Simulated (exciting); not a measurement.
BaTiO3, space group P4/mmm, O K edge of atom 5, with 2 Ti at 2.01 Å (linear, site symmetry 4/mmm); the tensor is averaged over the atoms equivalent by symmetry. Method: exciting, all-electron LAPW+lo, PBE, exchange and screened direct term (singlet BSE), 4×4×3 shifted k points, 41 conduction bands, |G+q| up to 3 bohr⁻¹, full RPA screening with nempty = 65, Lorentzian half width 0.45 eV.

```xyz
5
Lattice="3.9998 0.0000 0.0000 0.0000 3.9998 0.0000 0.0000 0.0000 4.0180" Properties=species:S:1:pos:R:3 pbc="T T T"
Ba    0.0000    0.0000    0.0000
Ti    1.9999    1.9999    2.0090
O     0.0000    1.9999    2.0090
O     1.9999    0.0000    2.0090
O     1.9999    1.9999    0.0000
```

Energy from the Kohn–Sham onset, core level to the lowest empty state found on the meshes used; scaled to the maximum of the polarisation mean:

```tsv
E (eV)	curve 1	curve 2
-4.0	0.03	0.02
-3.5	0.04	0.03
-3.0	0.05	0.03
-2.5	0.07	0.04
-2.0	0.11	0.05
-1.5	0.19	0.06
-1.0	0.42	0.08
-0.5	1.15	0.12
0.0	1.14	0.20
0.5	0.77	0.36
1.0	0.53	0.67
1.5	0.27	1.68
2.0	0.17	1.70
2.5	0.15	1.09
3.0	0.17	0.79
3.5	0.25	0.68
4.0	0.46	0.69
4.5	0.65	0.65
5.0	0.75	0.62
5.5	0.86	0.52
6.0	0.96	0.44
6.5	0.91	0.38
7.0	0.71	0.27
7.5	0.55	0.24
8.0	0.42	0.31
8.5	0.41	0.30
9.0	0.44	0.21
9.5	0.32	0.17
10.0	0.29	0.23
10.5	0.38	0.24
11.0	0.42	0.24
11.5	0.37	0.25
12.0	0.33	0.35
12.5	0.29	0.72
13.0	0.32	1.25
13.5	0.33	1.67
14.0	0.39	1.10
14.5	0.39	0.61
15.0	0.38	0.44
15.5	0.38	0.33
16.0	0.36	0.27
16.5	0.27	0.20
17.0	0.19	0.14
17.5	0.19	0.14
18.0	0.24	0.17
18.5	0.28	0.18
19.0	0.28	0.14
19.5	0.28	0.09
20.0	0.30	0.06
20.5	0.43	0.05
21.0	0.44	0.06
21.5	0.30	0.07
22.0	0.25	0.12
22.5	0.23	0.13
23.0	0.19	0.12
23.5	0.16	0.13
24.0	0.13	0.11
24.5	0.12	0.10
25.0	0.11	0.13
25.5	0.13	0.14
26.0	0.14	0.09
26.5	0.13	0.06
```

**Question.** The curves are the diagonal elements of Im ε for ε ∥ c and ⊥ c. Which is which?

Curve 1: ε ⊥ c, maxima -0.3 eV (1.43), 6.1 eV (0.97) and 20.8 eV (0.49); 4 lower ones aren't listed. Curve 2: ε ∥ c, maxima 1.7 eV (2.10), 8.2 eV (0.34) and 13.6 eV (1.71); 1 lower ones aren't listed. A K edge probes the empty p states along ε, which follow the bonds' lengths and directions.

Wall times in the study that this comes from, which may hold more runs than are used here (exciting, PBE, LAPW, BaTiO3, 5 atoms), all on 2 MPI ranks of Arm Neoverse V1, shared host:

| run | k-mesh | empty bands | runs | wall time |
| --- | --- | --- | --- | --- |
| SCF | 4×4×4 | – | 2 | 2.9 to 3.1 min each |
| core-level BSE | 4×4×3 | 41 | 1 | 33 min |

Each time is that of one step. Some steps read the files of earlier runs, which need not all be listed here.

[Banner, clock and machine lines of the logs are left out without a mark of their own.]

[Logs are printed without paths, hosts, clocks, repeated set-up lines and the standing remarks that a program may print on its own settings, such as how far it seeks lower states.]

[Hosts, paths, dates, database ids (printed as entryN), source tags and the programs' standing remarks are cut or masked in the printed files.]
